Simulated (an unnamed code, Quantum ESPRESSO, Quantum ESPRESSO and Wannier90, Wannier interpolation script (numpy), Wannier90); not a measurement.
## ZrTi: spin Hall conductivity from Wannier functions

Wanted: a Wannier model of ZrTi with spin–orbit coupling and its spin Hall conductivity.

Method: PBE, plane waves, spinors with spin–orbit coupling; Wannier interpolation, in Quantum ESPRESSO and Wannier90.

## Step 1: The structure

It takes space group P4/mmm (No. 123, tetragonal). The conventional cell has a = 3.112 Å, b = 3.112 Å, c = 4.198 Å, α = 90.00°, β = 90.00°, γ = 90.00°. Nearest to Zr lie 8 Ti at 3.04 Å and 4 Zr at 3.11 Å. Nearest to Ti lie 8 Zr at 3.04 Å and 4 Ti at 3.11 Å. Farther neighbours are not listed.

The cell is taken from the Materials Project. The cell comes from a database of computed structures and need not be a phase that has been made.

## Step 2: Self-consistent run

Without spin–orbit coupling the spin Hall conductivity of a non-magnetic crystal vanishes, so the run uses two-component states. It also sets the energy scale for the windows of the Wannier step.

Input file scf.in:

```
&control
  calculation = 'scf', prefix = 'w', outdir = './tmp', pseudo_dir = './pseudo'
/
&system
  ibrav = 0, nat = 2, ntyp = 2
  ecutwfc = 57
  occupations = 'smearing', smearing = 'fd', degauss = 0.003675
  nbnd = 55
  noncolin = .true., lspinorb = .true.
/
&electrons
  conv_thr = 1e-09, mixing_beta = 0.4, mixing_mode = 'plain', electron_maxstep = 100
/
CELL_PARAMETERS angstrom
 3.11193500 0.00000000 0.00000000
 0.00000000 3.11193500 0.00000000
 0.00000000 0.00000000 4.19776500
ATOMIC_SPECIES
 Zr 1.0 Zr.upf
 Ti 1.0 Ti.upf
ATOMIC_POSITIONS crystal
 Zr 0.50000000 0.50000000 0.50000000
 Ti 0.00000000 0.00000000 0.00000000
K_POINTS automatic
 9 9 6 0 0 0
```

The run is started by

```sh
> OMP_NUM_THREADS=1 mpirun -n 2 pw.x -nk 2 -in scf.in > scf.out
```

What it wrote:

```text
[excerpt: banner, timings and solver notes left out]
Program PWSCF v.7.5 starts
     bravais-lattice index     =            0
     lattice parameter (alat)  =       5.8807  a.u.
     unit-cell volume          =     274.3316 (a.u.)^3
     number of atoms/cell      =            2
     number of atomic types    =            2
     number of electrons       =        24.00
     number of Kohn-Sham states=           55
     kinetic-energy cutoff     =      57.0000  Ry
     charge density cutoff     =     228.0000  Ry
     scf convergence threshold =      1.0E-09
     mixing beta               =       0.4000
     number of iterations used =            8  plain     mixing
     Exchange-correlation= PBE
                           (   1   4   3   4   0   0   0)
     Non magnetic calculation with spin-orbit
     celldm(1)=   5.880705  celldm(2)=   0.000000  celldm(3)=   0.000000
     celldm(4)=   0.000000  celldm(5)=   0.000000  celldm(6)=   0.000000
     crystal axes: (cart. coord. in units of alat)
               a(1) = (   1.000000   0.000000   0.000000 )
               a(2) = (   0.000000   1.000000   0.000000 )
               a(3) = (   0.000000   0.000000   1.348924 )
     reciprocal axes: (cart. coord. in units 2 pi/alat)
               b(1) = (  1.000000  0.000000  0.000000 )
               b(2) = (  0.000000  1.000000  0.000000 )
               b(3) = (  0.000000  0.000000  0.741331 )
     PseudoPot. # 1 for Zr read from file:
     ./pseudo/Zr.upf
     Pseudo is Norm-conserving + core correction, Zval = 12.0
     Generated using ONCVPSP code by D. R. Hamann
     PseudoPot. # 2 for Ti read from file:
     ./pseudo/Ti.upf
     Pseudo is Norm-conserving + core correction, Zval = 12.0
     Generated using ONCVPSP code by D. R. Hamann
     atomic species   valence    mass     pseudopotential
     Zr               12.00     1.00000     Zr( 1.00)
     Ti               12.00     1.00000     Ti( 1.00)
     16 Sym. Ops., with inversion, found
   Cartesian axes
     site n.     atom                  positions (alat units)
         1        Zr     tau(   1) = (   0.5000000   0.5000000   0.6744622  )
         2        Ti     tau(   2) = (   0.0000000   0.0000000   0.0000000  )
     number of k points=    60  Fermi-Dirac smearing, width (Ry)=  0.0037
                       cart. coord. in units 2pi/alat
        k(    1) = (   0.0000000   0.0000000   0.0000000), wk =   0.0020576
        k(    2) = (   0.0000000   0.0000000   0.1235552), wk =   0.0041152
[... cut ...]
   -19.2756 -19.2756 -14.0414 -14.0414 -12.4376 -12.4376 -12.1582 -12.1582
    10.8141  10.8141  11.6120  11.6120  12.0292  12.0292  12.0499  12.0499
    15.1877  15.1877  15.2621  15.2621  16.6415  16.6415  16.8958  16.8958
    18.0995  18.0995  18.9956  18.9956  19.0875  19.0875  20.2656  20.2656
    22.5218  22.5218  24.0219  24.0219  24.5130  24.5130  24.8149  24.8149
    26.0816  26.0816  26.6396  26.6396  32.0581  32.0581  32.8676
          k = 0.4444 0.4444 0.2471 (  1997 PWs)   bands (ev):
   -43.1840 -43.1840 -34.5402 -34.5402 -19.9583 -19.9583 -19.3286 -19.3286
   -19.2780 -19.2780 -14.0495 -14.0495 -12.4433 -12.4433 -12.1735 -12.1735
    11.3397  11.3397  12.2848  12.2848  12.4133  12.4133  12.4385  12.4385
    14.1273  14.1273  14.2531  14.2531  15.8612  15.8612  16.7742  16.7742
    17.5297  17.5297  19.4067  19.4067  20.5161  20.5161  21.4981  21.4981
    21.7384  21.7384  22.9591  22.9591  24.2164  24.2164  24.3289  24.3289
    25.9935  25.9935  26.9900  26.9900  32.1028  32.1028  32.6964
          k = 0.4444 0.4444-0.3707 (  1996 PWs)   bands (ev):
   -43.1839 -43.1839 -34.5399 -34.5399 -19.9582 -19.9582 -19.3271 -19.3271
   -19.2792 -19.2792 -14.0536 -14.0536 -12.4462 -12.4462 -12.1813 -12.1813
    11.7046  11.7046  12.7123  12.7123  12.7700  12.7700  12.8621  12.8621
    13.4898  13.4898  13.5949  13.5949  15.3826  15.3826  16.7545  16.7545
    17.1050  17.1050  19.4685  19.4685  21.4309  21.4309  21.4638  21.4638
    22.2579  22.2579  22.7496  22.7496  23.3427  23.3427  24.3910  24.3910
    25.6733  25.6733  27.0914  27.0914  32.2699  32.2699  32.7324
     the Fermi energy is    13.7081 ev
!    total energy              =    -219.91345590 Ry
     estimated scf accuracy    <          5.8E-10 Ry
     smearing contrib. (-TS)   =      -0.00225117 Ry
     internal energy E=F+TS    =    -219.91120474 Ry
     The total energy is F=E-TS. E is the sum of the following terms:
     one-electron contribution =     -59.80100581 Ry
     hartree contribution      =      38.65774347 Ry
     xc contribution           =     -37.47850764 Ry
     ewald contribution        =    -161.28943476 Ry
     convergence has been achieved in   9 iterations
     XML data file, charge density, pseudopotentials, collected wavefunctions
     Called by init_run:
     Called by electrons:
     Called by c_bands:
     Called by *egterg:
     Called by h_psi:
                                        0.00s GPU  (    1044 calls)
     General routines
     Parallel routines
=------------------------------------------------------------------------------=
   JOB DONE.
=------------------------------------------------------------------------------=
=------------------------------------------------------------------------------=
   JOB DONE.
=------------------------------------------------------------------------------=
```

Wall time 74 s (2 MPI ranks of Arm Neoverse V2, shared host).

This step gave:

* Fermi energy: 13.71 eV

The run, held to time reversal, converged; its Fermi energy lies at 13.71 eV on this program's zero.

## Step 3: States along a path

A path that lies mostly off the mesh serves as the test of the interpolation.

Input file bands.in:

```
&control
  calculation = 'bands', prefix = 'w', outdir = './tmp', pseudo_dir = './pseudo', verbosity = 'low'
/
&system
  ibrav = 0, nat = 2, ntyp = 2
  ecutwfc = 57
  occupations = 'smearing', smearing = 'fd', degauss = 0.003675
  nbnd = 55
  noncolin = .true., lspinorb = .true.
/
&electrons
  conv_thr = 1e-09, mixing_beta = 0.4, mixing_mode = 'plain', electron_maxstep = 100, diago_full_acc = .true.
/
CELL_PARAMETERS angstrom
 3.11193500 0.00000000 0.00000000
 0.00000000 3.11193500 0.00000000
 0.00000000 0.00000000 4.19776500
ATOMIC_SPECIES
 Zr 1.0 Zr.upf
 Ti 1.0 Ti.upf
ATOMIC_POSITIONS crystal
 Zr 0.50000000 0.50000000 0.50000000
 Ti 0.00000000 0.00000000 0.00000000
K_POINTS crystal_b
6
 0.00000000 0.00000000 0.00000000 10
 0.00000000 0.50000000 0.00000000 10
 0.50000000 0.50000000 0.00000000 10
 0.00000000 0.00000000 0.00000000 10
 0.00000000 0.00000000 0.50000000 10
 0.00000000 0.50000000 0.50000000 10
```

The run is started by

```sh
> OMP_NUM_THREADS=1 mpirun -n 2 pw.x -nk 2 -in bands.in > bands.out
```

What it wrote:

```text
[excerpt: banner, timings and solver notes left out]
[banner, memory and clock lines left out]
     bravais-lattice index     =            0
     lattice parameter (alat)  =       5.8807  a.u.
     unit-cell volume          =     274.3316 (a.u.)^3
     number of atoms/cell      =            2
     number of atomic types    =            2
     number of electrons       =        24.00
     number of Kohn-Sham states=           55
     kinetic-energy cutoff     =      57.0000  Ry
     charge density cutoff     =     228.0000  Ry
     Exchange-correlation= PBE
[...]
-43.2001 -43.2001 -34.6022 -34.6022 -19.9308 -19.9308 -19.3281 -19.3281
   -19.1939 -19.1939 -13.9324 -13.9324 -12.3389 -12.3389 -11.9052 -11.9052
    10.6418  10.6418  11.1947  11.1947  14.1677  14.1677  14.2198  14.2198
    14.3593  14.3593  14.5057  14.5057  14.8610  14.8610  14.8983  14.8983
    16.8948  16.8948  17.9031  17.9031  18.5560  18.5560  18.6347  18.6347
    22.8529  22.8529  23.0749  23.0749  25.7008  25.7008  25.7760  25.7760
    28.9275  28.9275  29.8325  29.8325  31.7559  31.7559  32.4057
     XML data file, pseudopotentials, collected wavefunctions
                                        0.00s GPU  (     983 calls)
                                        0.00s GPU  (     983 calls)
```

It took 48 s on 2 MPI ranks; 95 s of CPU time.

## Step 4: States on the Wannier mesh

This interface needs every point of a uniform mesh, without symmetry, and many empty states for the outer window.

Input file nscf.in:

```
&control
  calculation = 'nscf', prefix = 'w', outdir = './tmp', pseudo_dir = './pseudo', verbosity = 'low'
/
&system
  ibrav = 0, nat = 2, ntyp = 2
  ecutwfc = 57
  occupations = 'smearing', smearing = 'fd', degauss = 0.003675
  nbnd = 90
  noncolin = .true., lspinorb = .true.
  nosym = .true., noinv = .true.
/
&electrons
  conv_thr = 1e-09, mixing_beta = 0.4, mixing_mode = 'plain', electron_maxstep = 100, diago_full_acc = .true.
/
CELL_PARAMETERS angstrom
 3.11193500 0.00000000 0.00000000
 0.00000000 3.11193500 0.00000000
 0.00000000 0.00000000 4.19776500
ATOMIC_SPECIES
 Zr 1.0 Zr.upf
 Ti 1.0 Ti.upf
ATOMIC_POSITIONS crystal
 Zr 0.50000000 0.50000000 0.50000000
 Ti 0.00000000 0.00000000 0.00000000
K_POINTS crystal
75
 0.0000000000 0.0000000000 0.0000000000 0.01333333
 0.0000000000 0.0000000000 0.3333333333 0.01333333
 0.0000000000 0.0000000000 0.6666666667 0.01333333
 ... (the rest of the uniform mesh)
```

The run is started by

```sh
> OMP_NUM_THREADS=1 mpirun -n 2 pw.x -nk 2 -in nscf.in > nscf.out
```

What it wrote:

```text
[excerpt: banner, timings and solver notes left out]
[banner, memory and clock lines left out]
     bravais-lattice index     =            0
     lattice parameter (alat)  =       5.8807  a.u.
     unit-cell volume          =     274.3316 (a.u.)^3
     number of atoms/cell      =            2
     number of atomic types    =            2
     number of electrons       =        24.00
     number of Kohn-Sham states=           90
     kinetic-energy cutoff     =      57.0000  Ry
     charge density cutoff     =     228.0000  Ry
[...]
33.0444  33.0444  34.9799  34.9799  37.3912  37.3912  37.9260  37.9260
    38.1557  38.1557  38.9997  38.9997  39.3179  39.3179  41.2458  41.2458
    41.8431  41.8431  44.7956  44.7956  45.1430  45.1430  46.0525  46.0525
    46.1465  46.1465  48.5926  48.5926  49.3303  49.3303  50.5709  50.5709
    51.2535  51.2535
     the Fermi energy is    13.7032 ev
     (compare with:    13.7081 eV, computed in scf)
     XML data file, pseudopotentials, collected wavefunctions
                                        0.00s GPU  (    1344 calls)
                                        0.00s GPU  (    1344 calls)
```

Wall time 2.5 min (2 MPI ranks).

## Step 5: Overlaps, projections and spin matrices

Overlaps between neighbouring points give spreads and the position operator; the spin matrices serve the spin current.

Input file pw2wan.in:

```
&inputpp
  outdir = './tmp', prefix = 'w', seedname = 'w'
  write_mmn = .true., write_amn = .true., write_spn = .true., spn_formatted = .true.
/
```

The run is started by

```sh
> OMP_NUM_THREADS=1 mpirun -n 2 pw2wannier90.x -in pw2wan.in > pw2wannier90.out
```

What it wrote:

```text
[excerpt: banner, timings and solver notes left out]
[banner, memory and clock lines left out]
     Reading nscf_save data
     ./tmp/w.save/
     IMPORTANT: XC functional enforced from input :
     Exchange-correlation= PBE
                           (   1   4   3   4   0   0   0)
     Any further DFT definition will be discarded
     Please, verify this is what you really want
     Reading collected, re-writing distributed wavefunctions
      Spin CASE ( non-collinear )
  Wannier mode is: standalone
  -----------------
  *** Reading nnkp
  -----------------
[...]
0.500000    0.500000    0.674462  1  1  1    1.000000
[... cut ...]
  *** Compute  A projections
  Number of local k points =       75
  AMN calculated
  ---------------
  *** Compute  M
  ---------------
  Number of local k points =       75
  MMN calculated
  ------------------
  *** Compute  Spin
  ------------------
  Number of local k points =       75
  SPIN calculated
  *** Orbital terms are not computed
  *** SHC terms are not computed
  ----------------
  *** Write bands
  ----------------
  *** Plot info is not printed
  *** Parity info is not printed
  ------------
  *** Stop pp
  ------------
     Internal routines:
     Internal routines:
```

The job ended after 35 s (2 MPI ranks).

## Step 6: Subspace and localisation

Wannier90 first disentangles the subspace, then fixes the gauge.

Input file w.win:

```
num_wann = 36
num_bands = 74
exclude_bands = 1-16
dis_win_max = 48.58
dis_froz_max = 16.71
dis_num_iter = 200
dis_conv_tol = 1e-7
dis_mix_ratio = 0.8
num_iter = 200
conv_tol = 1e-6
conv_window = 4
num_print_cycles = 50
guiding_centres = true
spinors = true
spn_formatted = true
write_u_matrices = true
begin projections
f=0.500000,0.500000,0.500000:s;p;d
f=0.000000,0.000000,0.000000:s;p;d
end projections
begin unit_cell_cart
ang
 3.11193500 0.00000000 0.00000000
 0.00000000 3.11193500 0.00000000
 0.00000000 0.00000000 4.19776500
end unit_cell_cart
begin atoms_frac
Zr 0.50000000 0.50000000 0.50000000
Ti 0.00000000 0.00000000 0.00000000
end atoms_frac
mp_grid = 5 5 3
begin kpoints
 0.0000000000 0.0000000000 0.0000000000
 0.0000000000 0.0000000000 0.3333333333
 0.0000000000 0.0000000000 0.6666666667
 ... (the rest of the uniform mesh)
end kpoints
```

The run is started by

```sh
> OMP_NUM_THREADS=1 mpirun -n 2 wannier90.x w > wannier90.out
```

What it wrote:

```text
[excerpt: banners, tables of k-points and intermediate centres left out]
                                    SYSTEM
                                    ------
                              Lattice Vectors (Ang)
                    a_1     3.111935   0.000000   0.000000
                    a_2     0.000000   3.111935   0.000000
                    a_3     0.000000   0.000000   4.197765
                   Unit Cell Volume:      40.65174  (Ang^3)
                        Reciprocal-Space Vectors (Ang^-1)
                    b_1     2.019061   0.000000   0.000000
                    b_2     0.000000   2.019061   0.000000
                    b_3     0.000000   0.000000   1.496793
 *----------------------------------------------------------------------------*
 |   Site       Fractional Coordinate          Cartesian Coordinate (Ang)     |
 +----------------------------------------------------------------------------+
 | zr   1   0.50000   0.50000   0.50000   |    1.55597   1.55597   2.09888    |
 | ti   1   0.00000   0.00000   0.00000   |    0.00000   0.00000   0.00000    |
 *----------------------------------------------------------------------------*
                                ------------
                                K-POINT GRID
                                ------------
             Grid size =  5 x  5 x  3      Total points =   75
 *---------------------------------- MAIN ------------------------------------*
 |  Number of Wannier Functions               :                36             |
 |  Number of Objective Wannier Functions     :                36             |
 |  Number of input Bloch states              :                74             |
[... cut ...]
  WF centre and spread    4  (  1.555959,  1.555951,  3.113110 )     1.29245086
  WF centre and spread    5  (  1.556015,  1.555980,  2.098877 )     1.22951432
  WF centre and spread    6  (  0.891631,  0.891763,  2.098872 )     1.46745493
  WF centre and spread    7  (  0.891683,  0.891744,  2.098763 )     1.46753817
  WF centre and spread    8  (  0.891657,  2.220199,  2.098890 )     1.46769946
  WF centre and spread    9  (  1.556040,  1.555948,  1.084636 )     1.29255823
  WF centre and spread   10  (  2.220152,  2.220323,  2.098904 )     1.46696761
  WF centre and spread   11  ( -6.228927, -6.223938, -4.193982 )     0.84316412
  WF centre and spread   12  ( -6.232350, -6.223834, -4.199956 )     0.84323658
  WF centre and spread   13  ( -6.223879, -6.223613, -4.192750 )     0.84304929
  WF centre and spread   14  ( -6.223862, -6.221416, -4.203553 )     0.84308020
  WF centre and spread   15  (  0.891685,  2.220267,  2.098736 )     1.46707106
  WF centre and spread   16  (  1.556001,  1.555940,  2.098883 )     1.23046704
  WF centre and spread   17  (  2.220136,  0.891633,  2.099037 )     1.46728903
  WF centre and spread   18  (  2.220217,  0.891681,  2.098887 )     1.46671511
  WF centre and spread   19  ( -0.012872, -0.749153, -0.003689 )     1.23593498
  WF centre and spread   20  (  0.005012,  0.751002, -0.000440 )     1.23680449
  WF centre and spread   21  (  0.002554,  0.000305,  0.717337 )     1.33199665
  WF centre and spread   22  (  0.014964, -0.007363, -0.716681 )     1.33153415
  WF centre and spread   23  (  0.020812,  0.748534, -0.004526 )     1.23580627
  WF centre and spread   24  ( -0.753915, -0.006106, -0.005831 )     1.23866941
  WF centre and spread   25  ( -0.751516,  0.017003, -0.004479 )     1.23745711
  WF centre and spread   26  (  0.010154, -0.747030,  0.009842 )     1.23457865
  WF centre and spread   27  (  0.004615, -0.000558, -0.711367 )     1.32730554
  WF centre and spread   28  ( -0.002813,  0.003720,  0.711779 )     1.32761729
  WF centre and spread   29  (  7.779831, -7.779837,  6.296603 )     1.13102489
  WF centre and spread   30  (  7.779827,  7.779835,  6.296640 )     1.12954480
  WF centre and spread   31  ( -7.779836, -7.779842, -6.296645 )     1.12956284
  WF centre and spread   32  ( -7.779833, -7.779834, -6.296651 )     1.12965386
  WF centre and spread   33  (  0.746250, -0.016217, -0.001719 )     1.23432253
  WF centre and spread   34  (  0.744230, -0.000707,  0.008983 )     1.23291087
  WF centre and spread   35  ( -0.004896, -0.000154, -0.000019 )     0.77593640
  WF centre and spread   36  ( -0.009333,  0.004085,  0.000061 )     0.77612501
  Sum of centres and spreads ( -3.112459,-18.671515, 12.593345 )    44.01696321
         Spreads (Ang^2)       Omega I      =    36.070103296
        ================       Omega D      =     0.007586802
                               Omega OD     =     7.939273174
    Final Spread (Ang^2)       Omega Total  =    44.016963272
 Writing checkpoint file w.chk... done
 *---------------------------------------------------------------------------*
 |                               PLOTTING                                    |
 *---------------------------------------------------------------------------*
 *===========================================================================*
 *===========================================================================*
 All done: wannier90 exiting
```

Read from the output:

| Item | Value |
| --- | --- |
| gauge-invariant spread | 36.07 Å² |
| diagonal spread | 0.007587 Å² |
| off-diagonal spread | 7.939 Å² |
| total spread | 44.02 Å² |

(Part 1 of 3 ends here.)

[Logs and program files are shortened in this print: banners, set-up blocks, solver, clock and traceback lines can be left out without a mark of their own.]

[Logs are printed without paths, hosts, clocks, repeated set-up lines and the standing remarks that a program may print on its own settings, such as how far it seeks lower states.]

[Hosts, paths, dates, database ids (printed as entryN), source tags and the programs' standing remarks are cut or masked in the printed files.]

[Where a cell is said to come from a database of computed structures, the database is the Materials Project.]

[Lattice constants of own cells that a recipe calls measured were typed without a cited source.]
